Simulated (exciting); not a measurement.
**LaGaO3: the O K edge from the Bethe–Salpeter equation**

Aim: the O K absorption edge of LaGaO3 with the electron–hole interaction treated explicitly, and what each term of the kernel does.

Method: X-ray absorption, core-level Bethe-Salpeter equation, exchange and statically screened direct term, Tamm-Dancoff, all-electron LAPW+lo LDA, in exciting sodium.

### 1. Starting point

The structure is trigonal, space group R3c (No. 161). The conventional cell has a = 5.595 Å, b = 5.595 Å, c = 13.464 Å, α = 90.00°, β = 90.00°, γ = 120.00°. Nearest to La lie 9 O at 2.41 to 2.84 Å. Nearest to Ga lie 6 O at 2.00 to 2.01 Å. Nearest to O lie 2 Ga at 2.00 to 2.01 Å and 3 La at 2.41 to 2.84 Å. Farther neighbours and most contacts between anions are not listed.

Structure file:

```cif
data_structure
_symmetry_space_group_name_H-M 'P 1'
_symmetry_Int_Tables_number 1
_cell_length_a 5.5299
_cell_length_b 5.5299
_cell_length_c 5.5299
_cell_angle_alpha 60.785
_cell_angle_beta 60.785
_cell_angle_gamma 60.785
_cell_volume 121.69
loop_
_atom_site_label
_atom_site_type_symbol
_atom_site_fract_x
_atom_site_fract_y
_atom_site_fract_z
_atom_site_occupancy
La1 La 0.24822 0.24822 0.24822 1
La2 La 0.74822 0.74822 0.74822 1
Ga3 Ga 0.99640 0.99640 0.99640 1
Ga4 Ga 0.49639 0.49639 0.49639 1
O5 O 0.17570 0.74260 0.31518 1
O6 O 0.74260 0.31518 0.17570 1
O7 O 0.31518 0.17570 0.74260 1
O8 O 0.24260 0.67570 0.81518 1
O9 O 0.67570 0.81518 0.24260 1
O10 O 0.81518 0.24260 0.67570 1
```

Differences between curves are given as r.m.s. difference over r.m.s. height.

### 2. The self-consistent potential

The species files are the program's own, with muffin-tin radii set in the input.

input.xml

```
<input>
  <title>LaGaO3</title>
  <structure speciespath="." autormt="false" epslat="1.0e-5">
    <crystal>
      <basevect>5.2868719857 3.0523769641 8.4813927426</basevect>
      <basevect>-5.2868719857 3.0523769641 8.4813927426</basevect>
      <basevect>0.0000000000 -6.1047539283 8.4813927426</basevect>
    </crystal>
    <species speciesfile="La.xml" rmt="2.336">
      <atom coord="0.2482240000 0.2482240000 0.2482240000"/>
      <atom coord="0.7482240000 0.7482240000 0.7482240000"/>
    </species>
    <species speciesfile="Ga.xml" rmt="2.123">
      <atom coord="0.9963950000 0.9963950000 0.9963950000"/>
      <atom coord="0.4963950000 0.4963950000 0.4963950000"/>
    </species>
    <species speciesfile="O.xml" rmt="1.539">
      <atom coord="0.1756960000 0.7426040000 0.3151800000"/>
      <atom coord="0.7426040000 0.3151800000 0.1756960000"/>
      <atom coord="0.3151800000 0.1756960000 0.7426040000"/>
      <atom coord="0.2426040000 0.6756960000 0.8151800000"/>
      <atom coord="0.6756960000 0.8151800000 0.2426040000"/>
      <atom coord="0.8151800000 0.2426040000 0.6756960000"/>
    </species>
  </structure>
  <groundstate do="fromscratch" xctype="LDA_PW" ngridk="3 3 3" rgkmax="6.5" gmaxvr="14" nempty="8" swidth="0.001" maxscl="100" epsengy="1e-5"/>
</input>
```

Started as:

```console
$ OMP_NUM_THREADS=1 mpirun -n 2 exciting
```

Numbers of over 12 decimals in the logs are rounded to 6 here.

Output:

```text
EXCITING SODIUM started
********************************************************************************
* Ground-state run starting from atomic densities                              *
********************************************************************************
+ Starting initialization                                                      +
[... lattice and species ...]
 Spin treatment                             :    spin-unpolarised
 Number of Bravais lattice symmetries       :      12
[...]
valence-band maximum at    5      0.6667  0.3333  0.0000
     conduction-band minimum at    1      0.0000  0.0000  0.0000
+ Self-consistent loop stopped                                                 +
 STATE.OUT is written
********************************************************************************
* Groundstate module stopped                                                   *
********************************************************************************
 Total time spent (seconds)                 :       221.58
| EXCITING SODIUM stopped                                                      =
[key lines of the parts left out:]
Total energy                               :    -21314.64019839
Fermi energy                               :         0.32824400
```

It took 3.7 min on 2 MPI ranks of Arm Neoverse V2, shared host.

The mesh shows a gap of 3.22 eV. Core levels (Dirac, from the valence top):

| atom | level | energy (eV) |
| --- | --- | --- |
| O | 1s1/2 | -500.0 |

### 3. A richer basis for the empty states

Each species file gets more local orbitals, built from u and its energy derivative at 0.15 Ha and u at 0.9 Ha.

input.xml is that of step 2.

SPECIES.xml, added lines

```
<lo l="L">  <!-- L = 0, 1, 2, and 3 from Cs on -->
  <wf matchingOrder="0" trialEnergy="0.1500" searchE="false"/>
  <wf matchingOrder="1" trialEnergy="0.1500" searchE="false"/>
  <wf matchingOrder="0" trialEnergy="0.9000" searchE="false"/>
</lo>
```

Started as:

```console
$ OMP_NUM_THREADS=1 mpirun -n 2 exciting
```

Output:

```text
EXCITING SODIUM started
********************************************************************************
* Ground-state run starting from atomic densities                              *
********************************************************************************
+ Starting initialization                                                      +
[... lattice and species ...]
 Spin treatment                             :    spin-unpolarised
 Number of Bravais lattice symmetries       :      12
 Number of crystal symmetries               :       6
 k-point grid                               :       3    3    3
 Total number of k-points                   :      10
 k-point set is reduced with crystal symmetries
 R^MT_min * |G+k|_max (rgkmax)              :       6.50000000
 Species with R^MT_min                      :       3 (O)
 Maximum |G+k| for APW functions            :       4.22352177
 Maximum |G| for potential and density      :      14.00000000
 G-vector grid sizes                        :      48    48    48
 Total number of G-vectors                  :   38089
 Maximum angular momentum used for
     APW functions                          :       8
     computing H and O matrix elements      :       8
     potential and density                  :       8
     inner part of muffin-tin               :       2
 Total nuclear charge                       :    -224.00000000
 Total electronic charge                    :     224.00000000
 Total core charge                          :     140.00000000
 Total valence charge                       :      84.00000000
 Number of empty states                     :       8
 Total number of valence states             :      51
 Maximum Hamiltonian size                   :    1231
 Maximum number of plane-waves              :    1049
 Total number of local-orbitals             :     182
 Exchange-correlation type                  :       3
     Perdew-Wang, Phys. Rev. B 45, 13244 (1992)
 Smearing scheme                            :    Gaussian
 Smearing width                             :       0.00100000
 Using multisecant Broyden potential mixing
+ Ending initialization                                                        +
********************************************************************************
* Groundstate module started                                                   *
********************************************************************************
 Output level for this task is set to normal
+ Self-consistent loop started                                                 +
 Density and potential initialised from atomic data
+ SCF iteration number :    1                                                  +
 Total energy                               :    -21303.65108054
 _______________________________________________________________
 Fermi energy                               :         0.27524245
 Kinetic energy                             :     22587.82618586
 Coulomb energy                             :    -43300.43405487
 Exchange energy                            :      -570.98247284
 Correlation energy                         :       -20.06073869
 DOS at Fermi energy (states/Ha/cell)       :         0.00000000
 Electron charges :
     core                                   :       140.00000000
     core leakage                           :         0.01250124
     valence                                :        84.00000000
     interstitial                           :        15.67498649
     charge in muffin-tin spheres :
                  atom     1    La          :        53.08631466
                  atom     2    La          :        53.08631466
                  atom     3    Ga          :        28.77426021
                  atom     4    Ga          :        28.77426021
                  atom     5     O          :         7.43397730
                  atom     6     O          :         7.43397730
                  atom     7     O          :         7.43397730
                  atom     8     O          :         7.43397730
                  atom     9     O          :         7.43397730
                  atom    10     O          :         7.43397730
     total charge in muffin-tins            :       208.32501351
     total charge                           :       224.00000000
 Estimated fundamental gap                  :         0.19486419
        valence-band maximum at    5      0.6667  0.3333  0.0000
     conduction-band minimum at    1      0.0000  0.0000  0.0000
[... further iterations ...]
+ SCF iteration number :   43                                                  +
[key lines of the parts left out:]
Total energy                               :    -21314.64179487
Fermi energy                               :         0.32857371
```

Elapsed: 12 min, on 2 MPI ranks.

The run was cut off at its time limit.

### 4. Screening, kernels and BSE for O atom 5

The absorber has 2 Ga at 2.00 Å (bent, 158°, site symmetry 1).

input.xml, as its differences from that of step 3:

```diff
@@ -25,3 +25,20 @@
   </structure>
-  <groundstate do="fromscratch" xctype="LDA_PW" ngridk="3 3 3" rgkmax="6.5" gmaxvr="14" nempty="8" swidth="0.001" maxscl="100" epsengy="1e-5"/>
+  <groundstate do="skip" xctype="LDA_PW" ngridk="3 3 3" rgkmax="6.5" gmaxvr="14" nempty="8" swidth="0.001" maxscl="100" epsengy="1e-5"/>
+  <xs xstype="BSE" ngridk="2 2 2" ngridq="2 2 2" vkloff="0.097 0.273 0.493" rgkmax="6.5" nempty="69" gqmax="3" lmaxapwwf="5" lmaxemat="2" broad="0.01654" tevout="true">
+    <energywindow intv="18.052 19.669" points="439"/>
+    <screening screentype="full" nempty="98"/>
+    <BSE xas="true" xasspecies="3" xasatom="1" xasedge="K" bsetype="singlet" nstlxas="1 65"/>
+    <qpointset>
+      <qpoint>0 0 0</qpoint>
+    </qpointset>
+    <plan>
+      <doonly task="xsgeneigvec"/>
+      <doonly task="writepmatxs"/>
+      <doonly task="scrgeneigvec"/>
+      <doonly task="scrwritepmat"/>
+      <doonly task="screen"/>
+      <doonly task="scrcoulint"/>
+      <doonly task="exccoulint"/>
+    </plan>
+  </xs>
 </input>
```

input.xml for the last start (plan only)

```
  <plan>
    <doonly task="bse"/>
  </plan>
```

Started as:

```console
$ OMP_NUM_THREADS=1 mpirun -n 2 exciting
$ OMP_NUM_THREADS=2 exciting
```

Output:

```text
| EXCITING SODIUM started for task xsgeneigvec ( 301)                          =
One-shot GS runs for BSE calculations
One-shot GS runs for k+qmt/2 grids
Info(xsgeneigvec): Generating eigenvectors for Q-point      1
Info(xsgeneigvec): Generation of eigenvectors finished
| EXCITING SODIUM started for task writepmatxs ( 320)                          =
Info(writepmatxs): Momentum matrix elements finished
| EXCITING SODIUM started for task scrgeneigvec ( 401)                         =
One-shot GS runs for BSE calculations
One-shot GS runs for k+qmt/2 grids
[...]
Info(setup_bse_block): Setting up RR part of hamiltonian
Info(setup_bse_block): Singlet spin state
Info(bse): Diagonalizing RR Hamiltonian (TDA)
Info(bse): Invoking Lapack routine ZHEEVR
      1040 eigen solutions found in the interval:
         i1=       1 i2=    1040
Info(bse): Writing excition energies and oscillator strengths to text file.
Info(makespectrum_dist): Making spectrum using formula for coupling with time reversed AR basis.
Info(makespectrum_dist): Using formalism for vanishing momentum transfer.
Info(writederived): Writing quantities derived from the macroscopic dielectric function.
Info(bselauncher): Spectrum finished for iqmt=  1
Info(bselauncher): All done for BSE type singlet
```

Run time: 9.7 min. Hardware: 2 MPI ranks.

Wall time by task: xsgeneigvec 17 s, writepmatxs 7.7 s, scrgeneigvec 15 s, scrwritepmat 7.5 s, screen 96 s, scrcoulint 1.7 min, exccoulint 5.5 min, bse 2.7 s.

The O K spectrum of O atom 5 (energy from the Kohn–Sham onset, core level to the lowest empty state found on the meshes used, 503.22 eV; the ground-state mesh sets it, and the shifted mesh has its lowest transition 0.65 eV above it; Im ε scaled to the maximum of the singlet run; cut below the end of the band set):

| E (eV) | isotropic | ε ⊥ c | ε ∥ c |
| --- | --- | --- | --- |
| -4.0 | 0.02 | 0.02 | 0.02 |
| -3.5 | 0.03 | 0.03 | 0.03 |
| -3.0 | 0.03 | 0.03 | 0.03 |
| -2.5 | 0.04 | 0.04 | 0.04 |
| -2.0 | 0.05 | 0.05 | 0.06 |
| -1.5 | 0.08 | 0.08 | 0.08 |
| -1.0 | 0.12 | 0.12 | 0.13 |
| -0.5 | 0.24 | 0.24 | 0.24 |
| 0.0 | 0.50 | 0.48 | 0.54 |
| 0.5 | 0.77 | 0.78 | 0.76 |
| 1.0 | 0.87 | 0.86 | 0.88 |
| 1.5 | 0.96 | 0.95 | 0.99 |
| 2.0 | 0.96 | 0.97 | 0.95 |
| 2.5 | 0.87 | 0.91 | 0.80 |
| 3.0 | 0.78 | 0.78 | 0.77 |
| 3.5 | 0.61 | 0.58 | 0.66 |
| 4.0 | 0.47 | 0.46 | 0.49 |
| 4.5 | 0.32 | 0.32 | 0.32 |
| 5.0 | 0.25 | 0.26 | 0.23 |
| 5.5 | 0.24 | 0.25 | 0.21 |
| 6.0 | 0.36 | 0.38 | 0.32 |
| 6.5 | 0.46 | 0.48 | 0.44 |
| 7.0 | 0.46 | 0.46 | 0.47 |
| 7.5 | 0.48 | 0.49 | 0.45 |
| 8.0 | 0.48 | 0.50 | 0.45 |
| 8.5 | 0.43 | 0.43 | 0.43 |
| 9.0 | 0.30 | 0.30 | 0.31 |
| 9.5 | 0.28 | 0.28 | 0.28 |
| 10.0 | 0.30 | 0.30 | 0.29 |
| 10.5 | 0.29 | 0.28 | 0.32 |
| 11.0 | 0.27 | 0.26 | 0.29 |
| 11.5 | 0.27 | 0.27 | 0.27 |
| 12.0 | 0.26 | 0.27 | 0.26 |
| 12.5 | 0.20 | 0.22 | 0.17 |
| 13.0 | 0.15 | 0.16 | 0.12 |
| 13.5 | 0.12 | 0.12 | 0.11 |
| 14.0 | 0.10 | 0.10 | 0.09 |
| 14.5 | 0.09 | 0.09 | 0.08 |
| 15.0 | 0.08 | 0.08 | 0.07 |
| 15.5 | 0.09 | 0.09 | 0.08 |
| 16.0 | 0.11 | 0.12 | 0.10 |
| 16.5 | 0.11 | 0.11 | 0.13 |
| 17.0 | 0.12 | 0.10 | 0.15 |
| 17.5 | 0.12 | 0.10 | 0.17 |
| 18.0 | 0.12 | 0.10 | 0.17 |
| 18.5 | 0.11 | 0.09 | 0.14 |
| 19.0 | 0.10 | 0.08 | 0.12 |
| 19.5 | 0.09 | 0.08 | 0.13 |
| 20.0 | 0.12 | 0.09 | 0.17 |
| 20.5 | 0.12 | 0.10 | 0.18 |
| 21.0 | 0.13 | 0.10 | 0.18 |
| 21.5 | 0.12 | 0.10 | 0.17 |
| 22.0 | 0.12 | 0.10 | 0.16 |

Maxima (height): 1.7 eV (1.00), 6.7 eV (0.48), 7.9 eV (0.48) and 10.0 eV (0.30).

The Hamiltonian has 1040 rows. The lowest groups of eigenvalues and the brightest ones, on the scale above (the program counts from the shifted mesh's onset, 0.65 eV higher). Core spinors bring spin-forbidden partners, so dark means forbidden by spin or by symmetry, and the shifted mesh splits states that symmetry would keep together:

| energy (eV) | states within 10 meV | relative strength |
| --- | --- | --- |
| -0.199 | 2 | 0.37 |
| 0.153 | 2 | 0.71 |
| 0.257 | 4 | 0.58 |
| 0.317 | 2 | 0.34 |
| 0.357 | 2 | 0.061 |
| 0.403 | 4 | 0.27 |
| 1.609 | 2 | 0.61 |
| 1.644 | 1 | 1.00 |
| 1.742 | 1 | 0.89 |
| 2.151 | 2 | 0.53 |
| 6.716 | 2 | 0.63 |

### 5. Independent particles

input.xml, as its differences from that of step 4:

```diff
@@ -29,3 +29,3 @@
     <screening screentype="full" nempty="98"/>
-    <BSE xas="true" xasspecies="3" xasatom="1" xasedge="K" bsetype="singlet" nstlxas="1 65"/>
+    <BSE xas="true" xasspecies="3" xasatom="1" xasedge="K" bsetype="IP" nstlxas="1 65"/>
     <qpointset>
@@ -34,9 +34,3 @@
     <plan>
-      <doonly task="xsgeneigvec"/>
-      <doonly task="writepmatxs"/>
-      <doonly task="scrgeneigvec"/>
-      <doonly task="scrwritepmat"/>
-      <doonly task="screen"/>
-      <doonly task="scrcoulint"/>
-      <doonly task="exccoulint"/>
+      <doonly task="bse"/>
     </plan>
```

Started as:

```console
$ OMP_NUM_THREADS=2 exciting
```

Output:

```text
| EXCITING SODIUM started for task bse ( 445)                                  =
Info(bselauncher): Init time:    1.578515
Info(bselauncher): Setting up and diagonalizing BSE Hamiltonian.
Info(bselauncher): Using momentum transfer vectors from list :   1 to  1
Info(bselauncher): Distributing qmt-points over   1 processes.
Info(bselauncher): BSE type: IP
Info(bselauncher): Momentum transfer list index: iqmt=  1
Info(bselauncher): Momentum transfer: vqmtl=   0.000   0.000   0.000
Info(bse): Inspecting occupations...
Info(setranges_modxs): Number of non-reduced k-points:        8
[...]
highest unoccupied state: 107
  Opening gap with a scissor of:      0.000/H      0.000/eV
Info(select_transitions): Number of participating transitions:    1040
Info(bse): Selecting transitions...
Info(bse):bsegap (eV):   503.869082
Info(bse): IP requested, nothing much to do
Info(bse): Writing excition energies and oscillator strengths to text file.
Info(makespectrum_dist): Making spectrum using formula for coupling with time reversed AR basis.
Info(makespectrum_dist): Using formalism for vanishing momentum transfer.
Info(writederived): Writing quantities derived from the macroscopic dielectric function.
Info(bselauncher): Spectrum finished for iqmt=  1
Info(bselauncher): All done for BSE type IP
```

The job ended after 3 s (2 threads).

Maxima (height): 4.7 eV (0.78), 9.5 eV (0.62), 10.9 eV (0.54), 13.0 eV (0.44) and 18.2 eV (0.16). Against the singlet run the r.m.s. difference is 69 %. Moving the earlier curve by +2.3 eV leaves 32 %. The highest maximum lies at 4.7 eV (0.78), against 1.7 eV (1.00).

### 6. Exchange alone

input.xml, as its differences from that of step 5:

```diff
@@ -29,3 +29,3 @@
     <screening screentype="full" nempty="98"/>
-    <BSE xas="true" xasspecies="3" xasatom="1" xasedge="K" bsetype="IP" nstlxas="1 65"/>
+    <BSE xas="true" xasspecies="3" xasatom="1" xasedge="K" bsetype="RPA" nstlxas="1 65"/>
     <qpointset>
```

Started as:

```console
$ OMP_NUM_THREADS=2 exciting
```

Output:

```text
| EXCITING SODIUM started for task bse ( 445)                                  =
Info(bselauncher): Init time:    1.579543
Info(bselauncher): Setting up and diagonalizing BSE Hamiltonian.
Info(bselauncher): Using momentum transfer vectors from list :   1 to  1
Info(bselauncher): Distributing qmt-points over   1 processes.
Info(bselauncher): BSE type: RPA
Info(bselauncher): Momentum transfer list index: iqmt=  1
Info(bselauncher): Momentum transfer: vqmtl=   0.000   0.000   0.000
Info(bse): Inspecting occupations...
Info(setranges_modxs): Number of non-reduced k-points:        8
[...]
Info(setup_bse_block): Setting up RR part of hamiltonian
Info(setup_bse_block): Using RPA approximation
Info(bse): Diagonalizing RR Hamiltonian (TDA)
Info(bse): Invoking Lapack routine ZHEEVR
      1040 eigen solutions found in the interval:
         i1=       1 i2=    1040
Info(bse): Writing excition energies and oscillator strengths to text file.
Info(makespectrum_dist): Making spectrum using formula for coupling with time reversed AR basis.
Info(makespectrum_dist): Using formalism for vanishing momentum transfer.
Info(writederived): Writing quantities derived from the macroscopic dielectric function.
Info(bselauncher): Spectrum finished for iqmt=  1
Info(bselauncher): All done for BSE type RPA
```

Run time: 4.5 s. Hardware: 2 threads.

Maxima (height): 4.8 eV (0.77), 9.5 eV (0.62), 11.0 eV (0.56), 13.0 eV (0.45) and 18.2 eV (0.17). The spectrum differs from the independent-particle run by 3 % r.m.s.

### 7. Direct term alone

input.xml, as its differences from that of step 6:

```diff
@@ -29,3 +29,3 @@
     <screening screentype="full" nempty="98"/>
-    <BSE xas="true" xasspecies="3" xasatom="1" xasedge="K" bsetype="RPA" nstlxas="1 65"/>
+    <BSE xas="true" xasspecies="3" xasatom="1" xasedge="K" bsetype="triplet" nstlxas="1 65"/>
     <qpointset>
```

Started as:

```console
$ OMP_NUM_THREADS=2 exciting
```

Output:

```text
| EXCITING SODIUM started for task bse ( 445)                                  =
Info(bselauncher): Init time:    1.579939
Info(bselauncher): Setting up and diagonalizing BSE Hamiltonian.
Info(bselauncher): Using momentum transfer vectors from list :   1 to  1
Info(bselauncher): Distributing qmt-points over   1 processes.
Info(bselauncher): BSE type: triplet
Info(bselauncher): Momentum transfer list index: iqmt=  1
Info(bselauncher): Momentum transfer: vqmtl=   0.000   0.000   0.000
Info(bse): Inspecting occupations...
[...]
Info(setup_bse_block): Setting up RR part of hamiltonian
Info(setup_bse_block): Triplet spin state
Info(bse): Diagonalizing RR Hamiltonian (TDA)
Info(bse): Invoking Lapack routine ZHEEVR
      1040 eigen solutions found in the interval:
         i1=       1 i2=    1040
Info(bse): Writing excition energies and oscillator strengths to text file.
Info(makespectrum_dist): Making spectrum using formula for coupling with time reversed AR basis.
Info(makespectrum_dist): Using formalism for vanishing momentum transfer.
Info(writederived): Writing quantities derived from the macroscopic dielectric function.
Info(bselauncher): Spectrum finished for iqmt=  1
Info(bselauncher): All done for BSE type triplet
```

Wall time 4.5 s (2 threads).

Maxima (height): 1.6 eV (1.01), 6.6 eV (0.48), 7.6 eV (0.47) and 10.0 eV (0.29). The spectrum differs from the singlet run by 4 % r.m.s.

[end of part 1 of 2]

[Banner, clock and machine lines of the logs are left out without a mark of their own.]

[Logs are printed without paths, hosts, clocks, repeated set-up lines and the standing remarks that a program may print on its own settings, such as how far it seeks lower states.]

[Hosts, paths, dates, database ids (printed as entryN), source tags and the programs' standing remarks are cut or masked in the printed files.]
